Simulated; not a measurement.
**Monolayer PbIF: surface electronic structure**

How far below the vacuum do the levels of monolayer PbIF lie, and where along the normal do they sit?

Method: DFT, r2SCAN, plane-wave PAW, default files, scalar-relativistic, in the first sound run; inputs show where later runs differ.

### 1. Starting point

It takes space group P4/nmm (No. 129, tetragonal). The conventional cell has a = 4.237 Å, b = 4.237 Å, c = 8.800 Å, α = 90.00°, β = 90.00°, γ = 90.00°. Nearest to Pb lie 4 F at 2.56 Å and 4 I at 3.36 Å. Nearest to I lie 4 Pb at 3.36 Å. Nearest to F lie 4 Pb at 2.56 Å. Farther neighbours and most contacts between anions are not listed.

### 2. The crystal that the slab is cut from

The crystal itself, as given and without relaxation, is the reference for what the surface changes.

input.yaml

```yaml
crystal:
  lattice:
    - [4.2374, 0.0, 0.0]
    - [0.0, 4.2374, 0.0]
    - [0.0, 0.0, 8.8]
  atoms:
    - { symbol: Pb, position: [0.0, 0.5, 0.83608] }
    - { symbol: Pb, position: [0.5, 0.0, 0.16392] }
    - { symbol: I, position: [0.0, 0.5, 0.33703] }
    - { symbol: I, position: [0.5, 0.0, 0.66297] }
    - { symbol: F, position: [0.5, 0.5, 0.0] }
    - { symbol: F, position: [0.0, 0.0, 0.0] }
kpoints:
  mp_grid: { grid: [6, 6, 4] }
scf:
  occupations: { method: fermi_dirac, width: 0.02 }
  n_extra_bands: 12
hamiltonian:
  xc: r2scan
  pseudopotentials: { kind: paw }
output:
  forces: true
  stress: true
  efg: { contact_densities: true }
  dos:
    projected: true
    de: 0.05
    e_range: [-30, 12]
    nscf_kmesh: { grid: [10, 10, 6] }
```

Run with:

```
> dft run input.yaml --threads 4 --pin off --max-ram 12288MiB --backend cpu --events-out ev --progress --plain --runs-dir out
```

Numbers of over 12 decimals in the logs are rounded to 6 here.

Output:

```text
scf.n_extra_bands = 12 over 38 filled bands (N_el = 76.0): the run solves 50 bands
I, Pb: output.efg is read without spin–orbit coupling, which moves field gradients at and beside such atoms by some per cent and up to a factor of two; PAW files take it under magnetization.noncollinear and magnetization.spin_orbit
Engine: dft, aarch64-unknown-linux-gnu
Pseudopotentials: kind: paw
Pseudopotential: Pb, paw, valence charge 14, recommended cutoff 500 eV (meta_gga), Pb.paw
Pseudopotential: I, paw, valence charge 17, recommended cutoff 500 eV (meta_gga), I.paw
Pseudopotential: F, paw, valence charge 7, recommended cutoff 500 eV (meta_gga), F.paw
Functional definition: r2SCAN
  parameter k0 = 0.174
  parameter k1 = 0.065
  parameter a1 = 4.9479
  exchange = r2scan_x(k0 = k0, k1 = k1, a1 = a1)
  correlation = r2scan_c
Crystal: 6 atoms, lattice volume = 158.009 Å³
Basis set: ecut = 500 eV, 4001 PW (Γ), exchange–correlation on 128×128×288 points (64 copies of the dense FFT grid, shifted against one another)
Bands: 50, of which v1, the nominal top of the filled ones, is band 38 counted from 1 (37 counted from 0)
Symmetry: 16 space group operations
Space group: P4/nmm (ITA 129), of the structure as read, at distance tolerance 5.4e-5 Å
k-points: 30 of 144
Non-local potential: Pb, projectors of the file, l = 0: 2, l = 1: 2, l = 2: 2, l = 3: 2
Non-local potential: I, projectors of the file, l = 0: 2, l = 1: 2, l = 2: 2, l = 3: 2
Non-local potential: F, projectors of the file, l = 0: 2, l = 1: 2, l = 2: 1
PAW form: soft (Blöchl's): semilocal exchange-correlation on the pseudo side does not see the compensation charge
PAW frozen core: Pb, regenerated for the run's functional (the file was generated under x = pbe(κ = 0.804, μ = 0.219515), c = pbe(β = 0.066725))
PAW frozen core: I, regenerated for the run's functional (the file was generated under x = pbe(κ = 0.804, μ = 0.219515), c = pbe(β = 0.066725))
PAW frozen core: F, regenerated for the run's functional (the file was generated under x = pbe(κ = 0.804, μ = 0.219515), c = pbe(β = 0.066725))
PAW one-centre angular grid: Pb, 590 points (default); XC on 160 Gauss nodes
PAW one-centre angular grid: I, 590 points (default); XC on 160 Gauss nodes
PAW one-centre angular grid: F, 302 points (default); XC on 160 Gauss nodes
Initial density: superposition of atomic densities (neutral atoms: chi_scale 0, normalization atom), corrected by the library's trained network
Initial wavefunctions: pseudopotential atomic-orbital guess
Functional: x = r2scan, c = r2scan; τ floored in thin density (d = 2e-4 eV/Å³)
SCF iter   1: F=—  HF=-40521.438377 eV  |F-HF|=—  |Δ(HF+E_count)|=         —  Δρ=6.97e-3  dr2=7.21e-2  dr2_τ=6.13e-2  ethr=1.77e-3  ⟨swp⟩=8.9  Hψ=7534  notcnv=0  defer=29
preconditioner: auto → Resta (q_TF=auto, 2.415 Å⁻¹)  ε∞=2.7  [insulator: Δε(μ)=2.128 eV  Ē_g=16.190 eV  σ=0.020 eV  W_gap=1.00  n_scr=38 (ndim 8)  ℏωp=21.3 eV  f_vac=0.026  D(μ)=0.00/eV (n_scr^D=0)  ε∞_Penn≈2.7]
SCF iter   2: F=—  HF=-40521.464687 eV  |F-HF|=—  |Δ(HF+E_count)|=   2.63e-2  Δρ=3.16e-3  dr2=8.54e-3  dr2_τ=1.42e-3  ethr=9.49e-5  ⟨swp⟩=2.9  Hψ=2919  notcnv=0  defer=168
SCF iter   3: F=—  HF=-40521.464262 eV  |F-HF|=—  |Δ(HF+E_count)|=   4.25e-4  Δρ=1.20e-3  dr2=2.16e-3  dr2_τ=1.40e-4  ethr=1.12e-5  ⟨swp⟩=2.9  Hψ=2360  notcnv=0  defer=168
SCF iter   4: F=—  HF=-40521.464313 eV  |F-HF|=—  |Δ(HF+E_count)|=   5.11e-5  Δρ=3.82e-4  dr2=1.29e-4  dr2_τ=1.59e-5  ethr=2.84e-6  ⟨swp⟩=3.0  Hψ=2659  notcnv=0  defer=168
SCF iter   5: F=—  HF=-40521.464353 eV  |F-HF|=—  |Δ(HF+E_count)|=   3.99e-5  Δρ=6.97e-5  dr2=7.56e-6  dr2_τ=3.90e-7  ethr=1.69e-7  ⟨swp⟩=2.0  Hψ=2172  notcnv=0  defer=168
SCF iter   6: F=—  HF=-40521.464457 eV  |F-HF|=—  |Δ(HF+E_count)|=   1.04e-4  Δρ=2.01e-5  dr2=1.16e-6  dr2_τ=2.66e-8  ethr=9.95e-9  ⟨swp⟩=2.0  Hψ=2472  notcnv=0  defer=168
SCF iter   7: F=-40521.464457 eV  HF=-40521.464457 eV  |F-HF|=3.27e-8  |Δ(HF+E_count)|=   2.90e-8  Δρ=6.76e-6  dr2=8.01e-8  dr2_τ=2.70e-9  ethr=1.32e-10  ⟨swp⟩=11.2  Hψ=9049  notcnv=0
SCF 1 converged in 7 iterations: F = -40521.464457 eV  dr2 = 8.01e-8
  greatest PAW one-centre occupation: 0.999 electrons in one spin orbital (limit 2), on the I atom at site 3 (counted from 0), in its partial waves of l = 2
NSCF: frozen V_eff on 84 k-points
SCF converged after 7 iterations
Free energy (F): -40521.464457 eV
Harris-Foulkes:  -40521.464457 eV  (|F-HF|=3.27e-8)
Internal energy: -40521.464457 eV  (E = F + TS)
E sigma→0 (E₀):  -40521.464457 eV
Fermi energy:    7.710225 eV
--- Per-component energies (eV) ---
  E_band       = -960.158358
  E_kinetic    = 1363.833520
  E_local      = -7342.891830  (includes V_loc(G=0)·N_el)
  E_nonlocal   = 666.120495
  E_hartree    = 3383.917815
  E_xc         = -819.215732
  E_vxc        = -803.351692  (∫ρ·V_xc dr)
  E_paw        = -30942.071328  (= ΣΔE_a)
  E_vpaw       = -1665.536536  (= ΣTr[D̂ρ^β])
  E_aug_tail   = 0.002111  (compensation charges beyond the density's cutoff)
  E_vtau       = 53.828538  (kinetic-family band-sum trace: ∫τ·v_τ [+ j·A + Jᵃ·Aᵃ] dr)
  E_ewald      = -6833.173836
  E_core_change = 2.014328  (= ΣΔE_core)
  E_smearing   = -0.000000  (= −TS)
  E_closure    = 0.000000  (closes the sum)
  Σ components = -40521.464457   (vs F -40521.464457, Δ=0.00e0)
--- Forces (eV/Å), atoms counted from 1 ---
  atom   1  Pb     0.00000000     0.00000000     0.11898258
  atom   2  Pb    -0.00000000     0.00000000    -0.11898258
  atom   3  I      0.00000000     0.00000000    -0.02490694
  atom   4  I      0.00000000     0.00000000     0.02490694
  atom   5  F      0.00000000     0.00000000     0.00000000
  atom   6  F     -0.00000000     0.00000000     0.00000000
  max |Σ_I F_I| component: 0.00e0 eV/Å
--- Stress (GPa, compression-positive) ---
        0.380077       0.000000       0.000000
        0.000000       0.380077       0.000000
        0.000000       0.000000       0.622005
  P = ⅓ Tr σ = 0.4607 GPa (4.607 kbar)
--- PAW observables at the nuclei: V_zz in 10²¹ V/m², potentials from the cell's mean, atoms counted from 1 ---
  atom   1  Pb V_zz =   +11.065618   η = 0.0000   by run symmetry: allowed
            electrostatic potential = -17477.300541 V   contact ρ = 16525850.355454 e/Å³
  atom   2  Pb V_zz =   +11.065618   η = 0.0000   by run symmetry: allowed
            electrostatic potential = -17477.300541 V   contact ρ = 16525850.355454 e/Å³
  atom   3  I  V_zz =    -9.865554   η = 0.0000   by run symmetry: allowed
            electrostatic potential = -8889.797780 V   contact ρ = 1602956.783386 e/Å³
  atom   4  I  V_zz =    -9.865554   η = 0.0000   by run symmetry: allowed
            electrostatic potential = -8889.797780 V   contact ρ = 1602956.783386 e/Å³
  atom   5  F  V_zz =    -0.464123   η = 0.0000   by run symmetry: allowed
            electrostatic potential = -740.877290 V   contact ρ = 3121.692898 e/Å³
  atom   6  F  V_zz =    -0.464123   η = 0.0000   by run symmetry: allowed
            electrostatic potential = -740.877290 V   contact ρ = 3121.692898 e/Å³
--- Band table (eV; the first three rows and the last of 30) ---
  k-point 0: bands = [... 34 lower, 5.4689, 5.8007, 5.8007, 6.3499, 9.2275, 10.4820, 12.2459, 12.2459, ... 8 higher]
  k-point 1: bands = [... 34 lower, 5.3904, 5.8889, 5.8889, 6.5003, 8.9760, 10.5118, 12.1081, 12.1081, ... 8 higher]
  k-point 2: bands = [... 34 lower, 5.3331, 5.9559, 5.9559, 6.6454, 8.7750, 10.4554, 12.0168, 12.0168, ... 8 higher]
  k-point 29: bands = [... 34 lower, 4.1997, 4.1997, 5.5889, 5.5889, 10.7470, 10.7470, 10.8003, 10.8003, ... 8 higher]
```

Wall time 24 s (4 threads of Arm Neoverse V1, shared host); peak memory 0.98 GiB.

This step gave:

| Property | Result |
| --- | --- |
| free energy | -40521.4645 eV |
| Fermi energy | 7.710 eV |
| symmetry operations | 16 |
| pressure | 0.4607 GPa |
| gap on the k-mesh | 2.130 eV |
| zero of energy | valence-band maximum |
| share of occupied states in no projected shell | 0.0029 of the occupied states in the window |

Recipe: projected DOS times atomic cross section and asymmetry factor (unpolarised light, 60° from the beam), occupied states only, Fermi edge at 77 K, a Lorentzian width of 0.2 eV growing by 0 eV per eV of binding energy, and a resolution of 0.45 eV. Curves are cut 10 eV under the photon energy, above any shell that the free atom's threshold puts out of reach, or at the lower edge of the window: 10.6 eV at 21.2 eV, 25.6 eV at 60 eV, 25.6 eV at 1486.7 eV, 25.6 eV at 2984.3 eV and 25.6 eV at 5414.7 eV. Matrix elements of the solid and inelastic losses aren't modelled, nor non-dipole terms, which matter above 3 keV.

How the area divides among the shells (%):

| shell | 21.2 eV | 60 eV | 1486.7 eV | 2984.3 eV | 5414.7 eV |
| --- | --- | --- | --- | --- | --- |
| Pb 6s | 2.6 | 0.1 | 2.1 | 2.7 | 4.2 |
| Pb 6p | 4.2 | 0.2 | 0.7 | 0.9 | 1.3 |
| Pb 5d | 0.0 | 77.6 | 77.2 | 78.5 | 75.3 |
| I 5s | 0.0 | 0.4 | 4.0 | 4.7 | 6.4 |
| I 5p | 45.9 | 1.0 | 8.7 | 8.9 | 9.7 |
| F 2s | 0.0 | 2.1 | 5.9 | 3.8 | 3.0 |
| F 2p | 47.3 | 18.6 | 1.4 | 0.5 | 0.2 |

### 3. Relaxing the atoms

System of this step: PbIF. The cell holds 6 atoms: 2 I, 2 Pb and 2 F. Cell: a = 4.237 Å, b = 4.237 Å, c = 20.932 Å, α = 90.0°, β = 90.0°, γ = 90.0°. It derives from PbIF. How the cell was made: sheets cut from a layered crystal; 1 sheet. Regions: L1, 1 atom (1 I); L2, 1 atom (1 Pb); L3, 2 atoms (2 F); rest, 2 atoms (1 Pb and 1 I). Vacuum lies along c.

Levels and vacuum steps follow bond lengths, so the atoms are relaxed first. A dispersion term is on.

input.yaml

```yaml
crystal:
  lattice:
    - [4.2374, 0.0, 0.0]
    - [0.0, 4.2374, 0.0]
    - [0.0, 0.0, 20.931728]
  atoms:
    - { symbol: I, position: [0.0, 0.5, 0.641692267] }
    - { symbol: Pb, position: [0.5, 0.0, 0.568914329] }
    - { symbol: F, position: [0.5, 0.5, 0.5] }
    - { symbol: F, position: [0.0, 0.0, 0.5] }
    - { symbol: Pb, position: [0.0, 0.5, 0.431085671] }
    - { symbol: I, position: [0.5, 0.0, 0.358307733] }
kpoints:
  mp_grid: { grid: [6, 6, 1] }
scf:
  occupations: { method: fermi_dirac, width: 0.02 }
  n_extra_bands: 8
hamiltonian:
  xc: r2scan
  pseudopotentials: { kind: paw }
  dispersion: d3bj
output:
  forces: true
  write_potential: true
  volumetric_format: []
relax:
  f_tol: 0.03
  max_steps: 45
```

Output:

```text
Warning: the engine holds no damping parameters fitted to this dispersion correction and functional, so the run takes those fitted to r2scan beside the three-body term, which d3bj leaves out (hamiltonian.dispersion, under Limitations)
[...]
Crystal: 6 atoms, lattice volume = 375.841 Å³
Basis set: ecut = 500 eV, 9541 PW (Γ), exchange–correlation on 128×128×640 points (64 copies of the dense FFT grid, shifted against one another)
Bands: 46, of which v1, the nominal top of the filled ones, is band 38 counted from 1 (37 counted from 0)
Symmetry: 16 space group operations
[...]
k-points: 10 of 36
[...]
SCF iter   1: F=—  HF=-40521.889664 eV  |F-HF|=—  |Δ(HF+E_count)|=         —  Δρ=4.67e-3  dr2=9.30e-2  dr2_τ=6.31e-2  ethr=1.77e-3  ⟨swp⟩=10.7  Hψ=2331  notcnv=0
[...]
SCF iter   6: F=-40521.913799 eV  HF=-40521.913798 eV  |F-HF|=1.11e-6  |Δ(HF+E_count)|=   1.12e-5  Δρ=2.32e-5  dr2=1.53e-6  dr2_τ=1.07e-7  ethr=1.58e-8  ⟨swp⟩=12.0  Hψ=4122  notcnv=0
SCF 1 converged in 6 iterations: F = -40521.913799 eV  dr2 = 1.53e-6
[...]
relax step   1: F+E_penalty+E_count = -40521.91379910 eV  Δ(F+E_penalty+E_count) = +0.000e0 eV  max|allowed force component| = 1.933e-1 eV/Å  Δτ_max = 0.0000 Å  (6 SCF iters, dr2 threshold 2.25e-5 eV, accepted)
[...]
iter 1 solved again at ethr=2.70e-5 eV; its pass at ethr=3.10e-3 eV (dr2=2.05e-2 eV) is discarded
[...]
SCF iter   6: F=-40521.915480 eV  HF=-40521.915480 eV  |F-HF|=1.29e-7  |Δ(HF+E_count)|=   1.29e-6  Δρ=1.66e-5  dr2=5.19e-7  dr2_τ=5.75e-8  ethr=3.07e-9  ⟨swp⟩=9.1  Hψ=3684  notcnv=0
SCF 2 converged in 6 iterations: F = -40521.915480 eV  dr2 = 5.19e-7
relax step   2: F+E_penalty+E_count = -40521.91548030 eV  Δ(F+E_penalty+E_count) = -1.681e-3 eV  max|allowed force component| = 2.098e-1 eV/Å  Δτ_max = 0.0424 Å  (6 SCF iters, dr2 threshold 2.33e-6 eV, accepted)
SCF iter   1: F=—  HF=-40521.888984 eV  |F-HF|=—  |Δ(HF+E_count)|=         —  Δρ=7.37e-4  dr2=3.90e-3  dr2_τ=3.10e-2  ethr=5.34e-5  ⟨swp⟩=4.6  Hψ=1125  notcnv=0  defer=20
[...]
SCF iter   6: F=-40521.920900 eV  HF=-40521.920900 eV  |F-HF|=3.75e-7  |Δ(HF+E_count)|=   1.51e-6  Δρ=1.57e-5  dr2=6.55e-7  dr2_τ=5.52e-8  ethr=3.62e-9  ⟨swp⟩=9.2  Hψ=3537  notcnv=0
SCF 3 converged in 6 iterations: F = -40521.920900 eV  dr2 = 6.55e-7
relax step   3: F+E_penalty+E_count = -40521.92089966 eV  Δ(F+E_penalty+E_count) = -5.419e-3 eV  max|allowed force component| = 5.691e-3 eV/Å  Δτ_max = 0.0249 Å  (6 SCF iters, dr2 threshold 2.75e-6 eV, accepted)
[...]
SCF iter   2: F=-40521.920900 eV  HF=-40521.920900 eV  |F-HF|=1.61e-8  |Δ(HF+E_count)|=   7.25e-8  Δρ=4.74e-6  dr2=5.77e-8  dr2_τ=1.18e-8  ethr=1.32e-10  ⟨swp⟩=8.1  Hψ=3292  notcnv=0
SCF 4 converged in 2 iterations: F = -40521.920900 eV  dr2 = 5.77e-8
relax step   4: F+E_penalty+E_count = -40521.92089998 eV  Δ(F+E_penalty+E_count) = -3.188e-7 eV  max|allowed force component| = 6.093e-3 eV/Å  Δτ_max = 0.0000 Å  (2 SCF iters, accepted)
NSCF: frozen V_eff on 10 k-points
the band table was solved once a step of the walk had ended and its energy, with any forces and stress, was formed, with the checks that follow a solve (2654 applications of the Hamiltonian). They found nothing against the state; the energy, forces and stress were not computed again (output.eigenvalues in the input reference)
[...]
SCF iter   2: F=-40521.920900 eV  HF=-40521.920900 eV  |F-HF|=1.09e-8  |Δ(HF+E_count)|=   2.43e-8  Δρ=2.70e-6  dr2=1.14e-8  dr2_τ=1.89e-9  ethr=7.59e-11  ⟨swp⟩=9.1  Hψ=2891  notcnv=0
SCF 5 converged in 2 iterations: F = -40521.920900 eV  dr2 = 1.14e-8
[...]
WARN: The output density's exchange-correlation potential varies sharply where the density is thin. Do not read a vacuum level from v_tot or v_xc, or from such a field of the output density. On a cell that repeats whose density bears no net charge and no dipole along the vacuum's axis use v_es (v_loc + v_h of the components); under efield.dipole_correction with no amplitude use v_es + v_field, which holds any externa [...]
SCF converged after 2 iterations
Free energy (F): -40521.920900 eV
[...]
Internal energy: -40521.920900 eV  (E = F + TS)
E sigma→0 (E₀):  -40521.920900 eV
Fermi energy:    0.021624 eV
[...]
--- Forces (eV/Å), atoms counted from 1 ---
  atom   1  I      0.00000000     0.00000000     0.00215438
  atom   2  Pb     0.00000000     0.00000000     0.00625655
  atom   3  F      0.00000000     0.00000000     0.00000000
  atom   4  F     -0.00000000     0.00000000     0.00000000
  atom   5  Pb     0.00000000     0.00000000    -0.00625655
  atom   6  I      0.00000000     0.00000000    -0.00215438
  max |Σ_I F_I| component: 6.86e-29 eV/Å
--- Band table (eV; the first three rows and the last of 10) ---
  k-point 0: bands = [... 34 lower, -1.9330, -1.7980, -1.7980, -1.7679, 1.3523, 2.7340, 4.4738, 4.4738, ... 4 higher]
  k-point 1: bands = [... 34 lower, -1.8132, -1.7031, -1.6348, -1.4821, 1.9542, 2.9698, 3.8356, 4.2676, ... 4 higher]
  k-point 2: bands = [... 34 lower, -1.6944, -1.6408, -1.5442, -1.4906, 2.9447, 3.0570, 3.2529, 3.7970, ... 4 higher]
  k-point 9: bands = [... 34 lower, -3.1070, -3.1070, -1.8123, -1.8123, 2.6640, 2.6640, 3.1063, 3.1063, ... 4 higher]
--- Relaxed structure (4 steps of the walk, 4 accepted, 0 SCFs on fresh bases) ---
  F+E_penalty+E_count = -40521.92089998 eV   max|allowed force component| = 6.093e-3 eV/Å
  atoms:
    - { symbol: I, position: [0, 0.5, 0.643258] }
    - { symbol: Pb, position: [0.5, 0, 0.568077] }
    - { symbol: F, position: [0.5, 0.5, 0.5] }
    - { symbol: F, position: [0, 0, 0.5] }
    - { symbol: Pb, position: [0, 0.5, 0.431923] }
    - { symbol: I, position: [0.5, 0, 0.356742] }
```

Wall time 31 s (4 threads); peak memory 1.6 GiB.

Step by step:

| step | energy less that of the first step (eV) | largest force component (eV/Å) |
| --- | --- | --- |
| 1 | 0.0000 | 0.1933 |
| 2 | -0.0017 | 0.2098 |
| 3 | -0.0071 | 0.0057 |
| 4 | -0.0071 | 0.0061 |

Forces are held to the 16 operations that the run works with; a distortion that breaks them can't arise in this run.

The atoms that moved most (Å):

| atom | dx | dy | dz | length |
| --- | --- | --- | --- | --- |
| I1 | 0.000 | 0.000 | 0.033 | 0.033 |
| I6 | 0.000 | 0.000 | -0.033 | 0.033 |
| Pb5 | 0.000 | 0.000 | 0.018 | 0.018 |
| Pb2 | 0.000 | 0.000 | -0.018 | 0.018 |

The relaxed structure:

```cif
data_structure
_symmetry_space_group_name_H-M 'P 1'
_symmetry_Int_Tables_number 1
_cell_length_a 4.2374
_cell_length_b 4.2374
_cell_length_c 20.9317
_cell_angle_alpha 90.000
_cell_angle_beta 90.000
_cell_angle_gamma 90.000
_cell_volume 375.84
loop_
_atom_site_label
_atom_site_type_symbol
_atom_site_fract_x
_atom_site_fract_y
_atom_site_fract_z
_atom_site_occupancy
I1 I 0.00000 0.50000 0.64326 1
Pb2 Pb 0.50000 0.00000 0.56808 1
F3 F 0.50000 0.50000 0.50000 1
F4 F 0.00000 0.00000 0.50000 1
Pb5 Pb 0.00000 0.50000 0.43192 1
I6 I 0.50000 0.00000 0.35674 1
```

Numbers from this step:

```
free energy                                                         : -40521.9209 eV
Fermi energy                                                        : 0.02162 eV
gap on the k-mesh                                                   : 2.692 eV
ionisation potential, upper face                                    : 6.888 eV
upper vacuum level less the lowest empty level (Kohn–Sham affinity) : 4.196 eV
ionisation potential, lower face                                    : 6.888 eV
```

The relaxation ends 1.2 meV an atom lower, with a largest force component of 0.0061 eV/Å.

[end of part 1 of 5]

[Logs are printed without paths, hosts, clocks, repeated set-up lines and the standing remarks that a program may print on its own settings, such as how far it seeks lower states.]

[Hosts, paths, dates, database ids (printed as entryN), source tags and the programs' standing remarks are cut or masked in the printed files.]

[Maps of the electrostatic potential energy from the program leave out the sawtooth potential of an applied field or a dipole correction, so their vacuum need not be flat; work functions include it.]
